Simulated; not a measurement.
# Cost against accuracy in the optics of WSO (model structure), part 2 of 2

Aim: to see which settings the spectrum of WSO (model structure) depends on, and what each costs. The structure is a model built here, which may or may not match a known phase.

DFT, PBE, plane-wave PAW, default files, scalar-relativistic, independent-particle optical response without local fields.

So far. Step 4 (Biaxial strain, x -2.0 %, y -2.0 %): The static polarisability goes from 5.45 to 5.26 Å, the least direct gap goes from 2.33 to 2.57 eV, the onset goes from 2.33 to 2.57 eV and the strongest peak goes from 4.96 to 5.21 eV, at about the same cost. Step 5 (Spin-orbit coupling): The static polarisability goes from 5.45 to 5.50 Å, the least direct gap goes from 2.33 to 2.18 eV, the onset goes from 2.33 to 2.18 eV and the strongest peak goes from 4.96 to 5.03 eV, at 6.8 times the base run's time.

## 7. Sum at the mesh points, 18×18×1 (continued)

The absorbance of the free sheet has structure finer than the step of the table below, so its rows give means over 0.25 eV, whole bins alone (the curve runs from 0 to 10 eV). Peaks (eV: height): base run 3.300: 16.1, 4.200: 18.1, 4.950: 27.9, 8.550: 17.6; sum at the mesh points, 18×18×1 3.200: 15.3, 4.200: 18.4, 4.950: 27.8, 5.950: 17.1, 8.550: 18.0, 8.950: 15.8.

The runs together. The absorbance of the free sheet by photon energy; means over each step:

```csv
photon energy (eV),base run (%),"sum at the mesh points, 18×18×1 (%)"
1.75,0,0
2.00,0.00572,0.00616
2.25,2.47,2.50
2.50,10.1,9.80
2.75,12.0,12.2
3.00,13.0,13.1
3.25,15.1,14.9
3.50,11.9,12.3
3.75,8.41,8.36
4.00,8.62,8.35
4.25,15.0,15.1
4.50,11.6,11.6
4.75,17.7,17.7
5.00,25.3,25.2
5.25,16.6,16.8
5.50,13.9,13.8
5.75,14.5,14.3
6.00,16.2,16.7
6.25,13.5,13.0
6.50,11.7,11.3
6.75,10.1,11.2
7.00,10.1,9.41
7.25,12.3,12.4
7.50,13.9,13.7
7.75,13.5,13.5
8.00,11.6,12.0
8.25,14.3,14.0
8.50,16.6,16.8
8.75,13.7,13.1
9.00,13.3,13.8
9.25,10.5,10.5
9.50,9.10,8.64
9.75,9.67,9.82
```

The static polarisability stays at 5.45 Å and the least direct gap stays at 2.33 eV, in 64 % of the base run's time.

## 8. Coarser mesh, 9×9×1

A change of the response mesh tests the sum over the zone.

The input, input.yaml:

```yaml
crystal:
  lattice:
    - [3.00515375, 3.0e-09, 0.0]
    - [-1.5025768776, 2.6025394883, 0.0]
    - [0.0, 0.0, 29.46028243]
  atoms:
    - { symbol: W, position: [0.0, 0.0, 0.3298968388] }
    - { symbol: S, position: [0.3333333333, 0.6666666667, 0.2744031365] }
    - { symbol: O, position: [0.3333333333, 0.6666666667, 0.3694686933] }
  periodic: [true, true, false]
kpoints:
  mp_grid: { grid: [10, 10, 1] }
scf:
  occupations: { method: fixed }
hamiltonian:
  xc: pbe
  pseudopotentials: { kind: paw }
output:
  optics:
    e_range: [0, 10]
    de: 0.05
    sigma: 0.1
    nscf_kmesh: { grid: [9, 9, 1] }
    bands: { spectra_wanted_up_to: 10 }
```

The run is started by

```console
$ dft run input.yaml --threads 4 --pin off --max-ram 8192MiB --backend cpu --events-out ev --progress --plain --runs-dir out
```

Numbers of over 12 decimals in the logs are rounded to 6 here.

The log of the run:

```text
[...]
Crystal: 3 atoms, lattice volume = 230.410 Å³
Basis set: ecut = 420 eV, 4359 PW (Γ)
Bands: 17, of which v1, the nominal top of the filled ones, is band 13 counted from 1 (12 counted from 0)
[...]
k-points: 14 of 100 (time reversal used)
[...]
SCF 1 converged in 13 iterations: F = -11855.677218 eV  dr2 = 6.89e-12
[...]
SCF converged after 13 iterations
Free energy (F): -11855.677218 eV
[...]
Fermi energy:    -5.614699 eV
[...]
(head of the table of spectra)
# eps_inf(xx yy zz) = 3.326234 3.326234 2.126136
# eps_inf_bands = all
# eps_inf_summed_bands(xx yy zz) = 3.288513 3.288513 2.075761
# eps_inf_completed(xx yy zz) = 3.326234 3.326234 2.126136
# k_sum = mesh_cells
# eps2_relative_error = 0.0010
# eps_inf_relative_error = 0.0043
# f_sum_n_eff(xx yy zz) = 17.222800 17.222800 16.376501 of n_electrons = 26.000000
# f_sum_n_eff_momentum_only(xx yy zz) = 16.742806 16.742806 16.092023
# n_bands = 34
# n_bands_set_by = photon_energy
# valid_up_to_ev = 14.658270
# evaluated_top_ev = 91.300000
# all_electron_strengths = true
# band_completion = completed
# lanczos_steps = 10
# wanted_up_to_ev = 10.000000
# change_inside_cells = 0.0012 (estimated)
```

Run time: 13 s. Hardware: 4 threads of Arm Neoverse V2, shared host; peak memory 0.78 GiB.

This step gave:

```
static polarisability along x                         : 5.454 Å
onset (0.5 % absorbance, or the direct gap if higher) : 2.336 eV
strongest absorbance peak                             : 4.955 eV
peak absorbance                                       : 27.91 %
least direct gap on the mesh                          : 2.336 eV
spectra valid up to                                   : 14.66 eV
program's estimate of the k-sum error in Im epsilon   : 0.1 %
```

The absorbance of the free sheet has structure finer than the step of the table below, so its rows give means over 0.5 eV, whole bins alone (the curve runs from 0 to 10 eV). Peaks (eV: height): base run 3.30: 16.1, 4.20: 18.1, 4.95: 27.9, 8.55: 17.6; coarser mesh, 9×9×1 3.30: 16.1, 4.20: 18.1, 4.95: 27.9, 8.55: 17.6.

The runs together. Table of absorbance of the free sheet by photon energy; means over each step:

```csv
photon energy (eV),base run (%),"coarser mesh, 9×9×1 (%)"
1.5,0,0
2.0,0.135,0.135
2.5,9.06,9.06
3.0,13.2,13.2
3.5,12.2,12.2
4.0,10.5,10.5
4.5,12.7,12.7
5.0,22.4,22.4
5.5,14.3,14.3
6.0,15.5,15.5
6.5,11.6,11.6
7.0,10.3,10.3
7.5,13.7,13.7
8.0,12.4,12.4
8.5,15.7,15.7
9.0,12.6,12.6
9.5,9.52,9.52
```

The static polarisability stays at 5.45 Å, the least direct gap goes from 2.33 to 2.34 eV, the onset goes from 2.33 to 2.34 eV and the strongest peak stays at 4.96 eV, in 46 % of the base run's time.

## 9. Cost and result

Missteps, static runs and runs along another axis are left out of this table.

Times are for 4 threads of Arm Neoverse V2, shared host. Results by setting:

```csv
no.,run,least direct gap on the mesh (eV),static polarisability along x (Å),time,memory (GiB)
1,spectrum,2.328,5.453,29 s,0.98
2,"biaxial strain, x -2.0 %, y -2.0 %",2.568,5.260,27 s,0.93
3,spin-orbit coupling,2.181,5.499,3.2 min,1.9
4,"sum at the mesh points, 18×18×1 (k not converged)",2.328,5.453,18 s,0.67
5,"coarser mesh, 9×9×1",2.336,5.454,13 s,0.78
```

## 10. What came out

- static polarisability along x: 5.45 Å
- onset (0.5 % absorbance, or the direct gap if higher): 2.33 eV
- strongest absorbance peak: 4.96 eV
- peak absorbance: 27.9 %

What this shows: The static polarisability, missteps apart, moves most in “biaxial strain, x -2.0 %, y -2.0 %” (-4 %). It changes by under 1 % in “spin-orbit coupling”, “sum at the mesh points, 18×18×1” and “coarser mesh, 9×9×1”. Lines 0.1 eV wide carry a tail of absorption under the direct gap, past the threshold already at 2.20 eV. Across the runs of step 9 the least direct gap on the mesh runs from 2.18 eV (spin-orbit coupling) to 2.57 eV (biaxial strain, x -2.0 %, y -2.0 %), while the wall time spans a factor of 15. Excitons and phonon-assisted transitions are missing, and so are local fields; PBE gaps are as a rule too small, which pulls the onset down and the polarisability up. In the base run ε includes the program's bounded estimate of what the bands above those summed add. Spin-orbit coupling is left out of the base run although heavy atoms are present. In the base run the cell is 29.5 Å high, and the in-plane polarisability is (ε − 1) times that height over 4π; a run in another cell uses its own height.

[Logs are printed without paths, hosts, clocks, repeated set-up lines and the standing remarks that a program may print on its own settings, such as how far it seeks lower states.]

[Hosts, paths, dates, database ids (printed as entryN), source tags and the programs' standing remarks are cut or masked in the printed files.]
